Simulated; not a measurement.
**Charge state −1 of H_i (antibonding, by N) in GaN (P6_3mc)**

Aim: the structure, spin and electronic states of H_i (antibonding, by N) in GaN (P6_3mc) with charge −1. The model is a cell of 72 host atoms with 1 H put in.

Main program and level: unnamed code; plane-wave PAW DFT, PBE; relaxation and single points of a defect supercell at fixed charge in a uniform background.

### Step 1. Set-up

The cell holds 73 atoms: 36 Ga, 36 N and 1 H. Its edges and angles: a = 9.656 Å, b = 9.656 Å, c = 10.487 Å, α = 90.0°, β = 90.0°, γ = 120.0°. It derives from GaN (space group P6_3mc). Nearest the centre at fractional (0.614, 0.562, 0.405): H73 at 0.00 Å, N35 at 1.04 Å, Ga58 at 1.89 Å, Ga34 at 1.89 Å, Ga33 at 1.91 Å, N67 at 2.44 Å, N43 at 2.44 Å, N60 at 2.79 Å. The cell carries charge −1.

Structure file:

```xyz
73
Lattice="9.6559 0.0000 0.0000 -4.8279 8.3622 0.0000 0.0000 0.0000 10.4871" Properties=species:S:1:pos:R:3 pbc="T T T"
Ga    1.6093    0.9291    2.6172
Ga    0.0000    1.8583    5.2390
N     1.6093    0.9291    4.5926
N     0.0000    1.8583    1.9709
Ga    1.6093    0.9291    7.8608
Ga    0.0000    1.8583   10.4825
N     1.6093    0.9291    9.8362
N     0.0000    1.8583    7.2144
Ga    0.0000    3.7165    2.6172
Ga   -1.6093    4.6457    5.2390
N     0.0000    3.7165    4.5926
N    -1.6093    4.6457    1.9709
Ga    0.0000    3.7165    7.8608
Ga   -1.6093    4.6457   10.4825
N     0.0000    3.7165    9.8362
N    -1.6093    4.6457    7.2144
Ga   -1.6093    6.5040    2.6172
Ga   -3.2186    7.4331    5.2390
N    -1.6093    6.5040    4.5926
N    -3.2186    7.4331    1.9709
Ga   -1.6093    6.5040    7.8608
Ga   -3.2186    7.4331   10.4825
N    -1.6093    6.5040    9.8362
N    -3.2186    7.4331    7.2144
Ga    4.8279    0.9291    2.6172
Ga    3.2186    1.8583    5.2390
N     4.8279    0.9291    4.5926
N     3.2186    1.8583    1.9709
Ga    4.8279    0.9291    7.8608
Ga    3.2186    1.8583   10.4825
N     4.8279    0.9291    9.8362
N     3.2186    1.8583    7.2144
Ga    3.2186    3.7165    2.6172
Ga    1.6093    4.6457    5.2390
N     3.2186    3.7165    4.5926
N     1.6093    4.6457    1.9709
Ga    3.2186    3.7165    7.8608
Ga    1.6093    4.6457   10.4825
N     3.2186    3.7165    9.8362
N     1.6093    4.6457    7.2144
Ga    1.6093    6.5040    2.6172
Ga    0.0000    7.4331    5.2390
N     1.6093    6.5040    4.5926
N     0.0000    7.4331    1.9709
Ga    1.6093    6.5040    7.8608
Ga    0.0000    7.4331   10.4825
N     1.6093    6.5040    9.8362
N     0.0000    7.4331    7.2144
Ga    8.0466    0.9291    2.6172
Ga    6.4372    1.8583    5.2390
N     8.0466    0.9291    4.5926
N     6.4372    1.8583    1.9709
Ga    8.0466    0.9291    7.8608
Ga    6.4372    1.8583   10.4825
N     8.0466    0.9291    9.8362
N     6.4372    1.8583    7.2144
Ga    6.4372    3.7165    2.6172
Ga    4.8279    4.6457    5.2390
N     6.4372    3.7165    4.5926
N     4.8279    4.6457    1.9709
Ga    6.4372    3.7165    7.8608
Ga    4.8279    4.6457   10.4825
N     6.4372    3.7165    9.8362
N     4.8279    4.6457    7.2144
Ga    4.8279    6.5040    2.6172
Ga    3.2186    7.4331    5.2390
N     4.8279    6.5040    4.5926
N     3.2186    7.4331    1.9709
Ga    4.8279    6.5040    7.8608
Ga    3.2186    7.4331   10.4825
N     4.8279    6.5040    9.8362
N     3.2186    7.4331    7.2144
H     3.2186    4.6986    4.2516
```

The host's dielectric constants go in as inputs: (5.83, 5.83, 6.02) for the electrons alone, (10.10, 10.10, 11.19) with the ions, computed on the host (DFPT, PBEsol, on the r2SCAN cell), and a cell off the functional's own equilibrium shifts the ionic part.

The cell's shortest repeat is 9.7 Å.

### Step 2. Geometry, PBE

Each atom starts 0.05 Å or so off its site in a random direction: a symmetric start keeps its symmetry, and would miss off-centre moves and Jahn–Teller distortions. Forces are taken at the zone centre alone. The cell holds 1 electron more than the neutral one, with a uniform background that keeps it neutral on the whole.

The input, qm1.relax_smeared/input.yaml:

```yaml
crystal:
  lattice:
    - [3.21862135, 0.0, 0.0]
    - [-1.60931067, 2.78740785, 0.0]
    - [0.0, 0.0, 5.243534]
  atoms:
    - { symbol: Ga, position: [0.66666667, 0.33333333, 0.49913687] }
    - { symbol: Ga, position: [0.33333333, 0.66666667, 0.99913687] }
    - { symbol: "N", position: [0.66666667, 0.33333333, 0.87586313] }
    - { symbol: "N", position: [0.33333333, 0.66666667, 0.37586313] }
  supercell: [3, 3, 2]
  defects:
    - { interstitial: { symbol: H, position: [0.614274, 0.561881, 0.405413] } }
total_charge: -1
basis:
  ecutwfc: 420
  xc_grid: 2
hamiltonian:
  xc: pbe
  pseudopotentials: { kind: paw, paw: { folder: soft_1 } }
kpoints:
  mp_grid: { grid: [1, 1, 1] }
scf:
  occupations: { method: fermi_dirac, width: 0.01 }
  max_iter: 80
output:
  forces: true
  charged_corrections: { epsilon: [5.83, 5.83, 6.02], static_epsilon: [10.1, 10.1, 11.19] }
relax:
  f_tol: 0.01
  max_steps: 80
  random_displacement: { amplitude: 0.05, seed: 4128 }
checkpoint:
  write: "../qm1.relax_smeared.run"
  compress: false
  write_wavefunctions: true
  write_every: 100000
```

Command:

```
dft run input.yaml --threads 4 --pin off --max-ram 11304MiB --backend cpu --events-out ev --progress --plain --runs-dir out
```

Numbers of over 12 decimals in the logs are rounded to 6 here.

Log:

```text
[... repeated set-up lines and file paths are left out, and long positions are rounded to six places ...]
Engine: dft, aarch64-unknown-linux-gnu
Pseudopotentials: kind: paw
Pseudopotential: Ga, paw, valence charge 13, recommended cutoff 420 eV (normal), soft_1/Ga.paw
Pseudopotential: N, paw, valence charge 5, recommended cutoff 420 eV (normal), soft_1/N.paw
Pseudopotential: H, paw, valence charge 1, recommended cutoff 420 eV (normal), soft_1/H.paw
Functional definition: PBE
  parameter kappa = 0.804
  parameter beta = 0.066725
  exchange = pbe_x(kappa = kappa, mu = beta*pi^2/3)
  correlation = pbe_c(beta = beta)
Crystal: 73 atoms, lattice volume = 846.773 Å³
Basis set: ecut = 420 eV, 16529 PW (Γ), exchange–correlation on 144×144×144 points (8 copies of the dense FFT grid, shifted against one another)
Bands: 398, of which v1, the nominal top of the filled ones, is band 325 counted from 1 (324 counted from 0)
Symmetry: 1 space group operations
k-points: 1
Non-local potential: Ga, projectors of the file, l = 0: 2, l = 1: 2, l = 2: 3, l = 3: 1
Non-local potential: N, projectors of the file, l = 0: 2, l = 1: 2, l = 2: 1
Non-local potential: H, projectors of the file, l = 0: 2, l = 1: 1
PAW form: soft (Blöchl's): semilocal exchange-correlation on the pseudo side does not see the compensation charge
PAW one-centre angular grid: Ga, 590 points (default); XC on 64 Gauss nodes
PAW one-centre angular grid: N, 110 points (default); XC on 64 Gauss nodes
PAW one-centre angular grid: H, 110 points (default); XC on 64 Gauss nodes
Initial density: superposition of atomic densities (chi_scale 0.1, normalization cell, long waves kept (reshape's long-wave potential 0.05 eV rms))
Initial wavefunctions: pseudopotential atomic-orbital guess
Functional: x = pbe(κ = 0.804, μ = 0.219515), c = pbe(β = 0.066725)
SCF iter   1: F=—  HF=-150065.194492 eV  |F-HF|=—  |Δ(HF+E_count)|=         —  Δρ=1.08e-1  dr2=9.24e1  ethr=3.10e-3  ⟨swp⟩=6.0  Hψ=1333  notcnv=0
preconditioner: auto → Resta (q_TF=auto, 2.611 Å⁻¹)  ε∞=4.9  [insulator: Δε(μ)=2.064 eV  Ē_g=16.505 eV  σ=0.010 eV  W_gap=1.00  n_scr=242 (ndim 8)  ℏωp=32.5 eV  f_vac=0.000  D(μ)=0.00/eV (n_scr^D=0)  ε∞_Penn≈4.9]
SCF iter   2: F=—  HF=-150042.225872 eV  |F-HF|=—  |Δ(HF+E_count)|=    2.30e1  Δρ=4.55e-2  dr2=9.63e0  ethr=3.10e-3  ⟨swp⟩=2.0  Hψ=787  notcnv=0  defer=69
SCF iter   3: F=—  HF=-150040.830251 eV  |F-HF|=—  |Δ(HF+E_count)|=    1.40e0  Δρ=1.90e-2  dr2=1.87e0  ethr=1.48e-3  ⟨swp⟩=2.0  Hψ=462  notcnv=0  defer=69
SCF iter   4: F=—  HF=-150040.701871 eV  |F-HF|=—  |Δ(HF+E_count)|=   1.28e-1  Δρ=3.30e-3  dr2=1.14e-1  ethr=2.88e-4  ⟨swp⟩=5.0  Hψ=660  notcnv=0  defer=69
SCF iter   5: F=—  HF=-150040.654196 eV  |F-HF|=—  |Δ(HF+E_count)|=   4.77e-2  Δρ=2.62e-3  dr2=3.68e-2  ethr=1.75e-5  ⟨swp⟩=2.0  Hψ=657  notcnv=0  defer=69
SCF iter   6: F=—  HF=-150040.678987 eV  |F-HF|=—  |Δ(HF+E_count)|=   2.48e-2  Δρ=5.93e-4  dr2=2.54e-3  ethr=5.65e-6  ⟨swp⟩=2.0  Hψ=658  notcnv=0  defer=69
SCF iter   7: F=—  HF=-150040.681018 eV  |F-HF|=—  |Δ(HF+E_count)|=   2.03e-3  Δρ=1.19e-4  dr2=1.26e-4  ethr=3.90e-7  ⟨swp⟩=2.0  Hψ=658  notcnv=0  defer=69
SCF iter   8: F=—  HF=-150040.681467 eV  |F-HF|=—  |Δ(HF+E_count)|=   4.49e-4  Δρ=6.53e-5  dr2=2.38e-5  ethr=1.94e-8  ⟨swp⟩=2.0  Hψ=723  notcnv=0  defer=69
SCF iter   9: F=—  HF=-150040.681455 eV  |F-HF|=—  |Δ(HF+E_count)|=   1.24e-5  Δρ=2.09e-5  dr2=3.04e-6  ethr=3.66e-9  ⟨swp⟩=3.0  Hψ=660  notcnv=0  defer=69
SCF iter  10: F=-150040.681457 eV  HF=-150040.681456 eV  |F-HF|=2.63e-7  |Δ(HF+E_count)|=   1.38e-6  Δρ=5.53e-6  dr2=2.43e-7  ethr=3.85e-10  ⟨swp⟩=4.0  Hψ=1302  notcnv=0
SCF 1 converged in 10 iterations: F = -150040.681457 eV  dr2 = 2.43e-7
  greatest PAW one-centre occupation: 0.996 electrons in one spin orbital (limit 2), on the Ga atom at site 33 (counted from 0), in its partial waves of l = 2
relax step   1: F+E_penalty+E_count = -150040.68145655 eV  Δ(F+E_penalty+E_count) = +0.000e0 eV  max|allowed force component| = 3.797e0 eV/Å  Δτ_max = 0.0000 Å  (10 SCF iters, dr2 threshold 2.50e-6 eV, accepted)
[... the SCF cycles and remarks between the steps are left out from here to the last step ...]
relax step   2: F+E_penalty+E_count = -150042.54268425 eV  Δ(F+E_penalty+E_count) = -1.861e0 eV  max|allowed force component| = 1.397e0 eV/Å  Δτ_max = 0.1252 Å  (7 SCF iters, dr2 threshold 1.00e-4 eV, accepted)
relax step   3: F+E_penalty+E_count = -150043.12169167 eV  Δ(F+E_penalty+E_count) = -5.790e-1 eV  max|allowed force component| = 7.344e-1 eV/Å  Δτ_max = 0.1188 Å  (6 SCF iters, dr2 threshold 1.00e-4 eV, accepted)
relax step   4: F+E_penalty+E_count = -150043.14110144 eV  Δ(F+E_penalty+E_count) = -1.941e-2 eV  max|allowed force component| = 2.697e-1 eV/Å  Δτ_max = 0.0952 Å  (5 SCF iters, dr2 threshold 7.30e-5 eV, accepted)
relax step   5: F+E_penalty+E_count = -150043.15320803 eV  Δ(F+E_penalty+E_count) = -1.211e-2 eV  max|allowed force component| = 9.930e-2 eV/Å  Δτ_max = 0.0378 Å  (5 SCF iters, dr2 threshold 9.81e-6 eV, accepted)
relax step   6: F+E_penalty+E_count = -150043.15475523 eV  Δ(F+E_penalty+E_count) = -1.547e-3 eV  max|allowed force component| = 6.342e-2 eV/Å  Δτ_max = 0.0206 Å  (5 SCF iters, dr2 threshold 1.33e-6 eV, accepted)
relax step   7: F+E_penalty+E_count = -150043.15498901 eV  Δ(F+E_penalty+E_count) = -2.338e-4 eV  max|allowed force component| = 1.932e-2 eV/Å  Δτ_max = 0.0128 Å  (5 SCF iters, dr2 threshold 5.45e-7 eV, accepted)
SCF iter   1: F=—  HF=-150043.154847 eV  |F-HF|=—  |Δ(HF+E_count)|=         —  Δρ=9.59e-5  dr2=3.48e-5  ethr=6.52e-8  ⟨swp⟩=4.0  Hψ=976  notcnv=0  defer=69
SCF iter   2: F=—  HF=-150043.155014 eV  |F-HF|=—  |Δ(HF+E_count)|=   1.67e-4  Δρ=4.85e-5  dr2=8.61e-6  ethr=5.35e-9  ⟨swp⟩=2.0  Hψ=783  notcnv=0  defer=69
SCF iter   3: F=—  HF=-150043.155013 eV  |F-HF|=—  |Δ(HF+E_count)|=   8.64e-7  Δρ=1.17e-5  dr2=1.04e-6  ethr=1.32e-9  ⟨swp⟩=3.0  Hψ=655  notcnv=0  defer=69
SCF iter   4: F=-150043.155013 eV  HF=-150043.155013 eV  |F-HF|=2.48e-8  |Δ(HF+E_count)|=   1.59e-7  Δρ=3.16e-6  dr2=8.37e-8  ethr=1.54e-11  ⟨swp⟩=3.0  Hψ=1415  notcnv=0
SCF 8 converged in 4 iterations: F = -150043.155013 eV  dr2 = 8.37e-8
relax step   8: F+E_penalty+E_count = -150043.15501312 eV  Δ(F+E_penalty+E_count) = -2.411e-5 eV  max|allowed force component| = 1.357e-3 eV/Å  Δτ_max = 0.0024 Å  (4 SCF iters, accepted)
NSCF: frozen V_eff on 1 k-points
the band table was solved once a step of the walk had ended and its energy, with any forces and stress, was formed, with the checks that follow a solve (1342 applications of the Hamiltonian). They found nothing against the state; [...]
SCF converged after 4 iterations
Free energy (F): -150043.155013 eV
Harris-Foulkes:  -150043.155013 eV  (|F-HF|=2.48e-8)
Internal energy: -150043.155013 eV  (E = F + TS)
E sigma→0 (E₀):  -150043.155013 eV
Fermi energy:    11.850999 eV
--- Per-component energies (eV) ---
  E_band       = -401.108904
  E_kinetic    = 8689.381230
  E_local      = -51862.162583  (includes V_loc(G=0)·N_el)
  E_nonlocal   = -1968.259389
  E_hartree    = 32583.128013
  E_xc         = -4417.582430
  E_vxc        = -4731.653449  (∫ρ·V_xc dr)
  E_paw        = -76482.781154  (= ΣΔE_a)
  E_vpaw       = -15694.701576  (= ΣTr[D̂ρ^β])
  E_aug_tail   = 0.027497  (compensation charges beyond the density's cutoff)
  E_ewald      = -56584.906197
  E_smearing   = -0.000000  (= −TS)
  E_closure    = 0.000000  (closes the sum)
  E_deformation_potential = -17.533177  (in the stress; not in F)
  Σ components = -150043.155013   (vs F -150043.155013, Δ=0.00e0)
--- Forces (eV/Å), atoms counted from 1 ---
  atom   1  Ga    -0.00015707    -0.00047043     0.00019762
  atom   2  Ga     0.00003673     0.00008437    -0.00009086
  [... 30 atoms left out ...]
  atom  33  Ga     0.00002951    -0.00080487    -0.00028502
  atom  34  Ga     0.00033438     0.00001126    -0.00016426
  atom  35  N     -0.00049807     0.00134808     0.00090244
  atom  36  N     -0.00014201    -0.00004140    -0.00003710
  [... 6 atoms left out ...]
  atom  43  N     -0.00016741    -0.00002354     0.00027941
  [... 14 atoms left out ...]
  atom  58  Ga    -0.00006328    -0.00003834    -0.00007582
  [... 1 atom left out ...]
  atom  60  N      0.00013613     0.00004866    -0.00009012
  [... 5 atoms left out ...]
  atom  66  Ga     0.00007951     0.00006881     0.00079616
  atom  67  N      0.00007820     0.00003897     0.00011851
  [... 5 atoms left out ...]
  atom  73  H      0.00026835    -0.00053166     0.00037008
  max |Σ_I F_I| component: 6.51e-4 eV/Å
--- Charged-cell corrections in eV (Makov–Payne, q = -1.000 e, ε = [10.100, 10.100, 11.190]) ---
  F (periodic)     = -150043.155013  (uncorrected; the corrections below are reported, never added to it)
  E_corr1          = +0.207538  (monopole, q²α_M/2ε̄L, of the cell on which ε is isotropic)
  F Makov-Payne    = -150042.947475  (F + E_corr1; no measured alignment; for a localised charge, not one spread in a band: unchecked)
  no potential alignment in this run, which stands beside a crystal: run the host's input off dft write-host-input, and read the two finished runs by dft place-levels (neither reads a slab, a wire or a sheet, whose cell leaves a vacuum)
--- Band table (eV) ---
  k-point 0: bands = ["-7.0571", "-6.3589", "-5.9409", "-5.9354", [... 390 left out ...] "18.0526", "18.0917", "18.1321", "18.2245"]
--- Relaxed structure (8 steps of the walk, 8 accepted, 0 SCFs on fresh bases) ---
  F+E_penalty+E_count = -150043.15501312 eV   max|allowed force component| = 1.357e-3 eV/Å
  atoms:
    - { symbol: Ga, position: [0.220504, 0.109612, 0.248635] }
    - { symbol: Ga, position: [0.109101, 0.221478, 0.501066] }
    [... 30 atoms left out ...]
    - { symbol: Ga, position: [0.552897, 0.439366, 0.235764] }
    - { symbol: Ga, position: [0.433272, 0.558155, 0.506583] }
    - { symbol: N, position: [0.571329, 0.476226, 0.427441] }
    - { symbol: N, position: [0.442695, 0.554135, 0.186264] }
    [... 6 atoms left out ...]
    - { symbol: N, position: [0.553653, 0.777555, 0.439104] }
    [... 14 atoms left out ...]
    - { symbol: Ga, position: [0.791302, 0.558160, 0.506578] }
    [... 1 atom left out ...]
    - { symbol: N, position: [0.777867, 0.554135, 0.186264] }
    [... 5 atoms left out ...]
    - { symbol: Ga, position: [0.777458, 0.888498, 0.501551] }
    - { symbol: N, position: [0.890326, 0.777559, 0.439105] }
    [... 5 atoms left out ...]
    - { symbol: H, position: [0.630038, 0.593694, 0.395478] }
```

The job ended after 53 s (4 threads of Arm Neoverse V2, shared host; peak memory 1.4 GiB).

Relaxation path:

| step | energy less that of the first step (eV) | largest force component (eV/Å) |
| --- | --- | --- |
| 1 | 0.0000 | 3.7967 |
| 2 | -1.8612 | 1.3966 |
| 3 | -2.4402 | 0.7344 |
| 4 | -2.4596 | 0.2697 |
| 5 | -2.4718 | 0.0993 |
| 6 | -2.4733 | 0.0634 |
| 7 | -2.4735 | 0.0193 |
| 8 | -2.4736 | 0.0014 |

The atoms that moved most (Å, from the sites as typed, ahead of the random displacement, the mean shift of all atoms taken out):

| atom | dx | dy | dz | length |
| --- | --- | --- | --- | --- |
| N35 | 0.000 | 0.264 | -0.113 | 0.287 |
| H73 | 0.000 | 0.264 | -0.107 | 0.285 |
| Ga33 | 0.000 | -0.044 | -0.148 | 0.154 |
| Ga34 | -0.119 | 0.020 | 0.070 | 0.140 |
| Ga58 | 0.119 | 0.020 | 0.070 | 0.140 |
| Ga26 | 0.000 | -0.116 | 0.045 | 0.124 |
| N28 | 0.000 | -0.039 | -0.020 | 0.044 |
| N40 | -0.013 | -0.004 | 0.030 | 0.033 |

The largest force component ends at 0.0014 eV/Å, within the tolerance of 0.01 eV/Å. The energy fell by 2.47 eV, counted from the randomly displaced start.

Neighbours of H73 at the end:

| atom | distance (Å) |
| --- | --- |
| N35 | 1.038 |
| Ga34 | 2.106 |
| Ga58 | 2.106 |
| Ga33 | 2.114 |
| N43 | 2.284 |
| N67 | 2.284 |
| Ga41 | 2.700 |
| Ga65 | 2.700 |
| Ga66 | 2.705 |
| N36 | 2.746 |
| N60 | 2.746 |

(Continued in part 2 of 2.)

[Logs are printed without paths, hosts, clocks, repeated set-up lines and the standing remarks that a program may print on its own settings, such as how far it seeks lower states.]

[Hosts, paths, dates, database ids (printed as entryN), source tags and the programs' standing remarks are cut or masked in the printed files.]

[A defect's name tells the site on which it was built; relaxed atoms can leave that site.]

[For some hosts the program warned that the k-mesh of the response run may be too coarse for force constants and the static dielectric constant; such warnings are not shown here.]
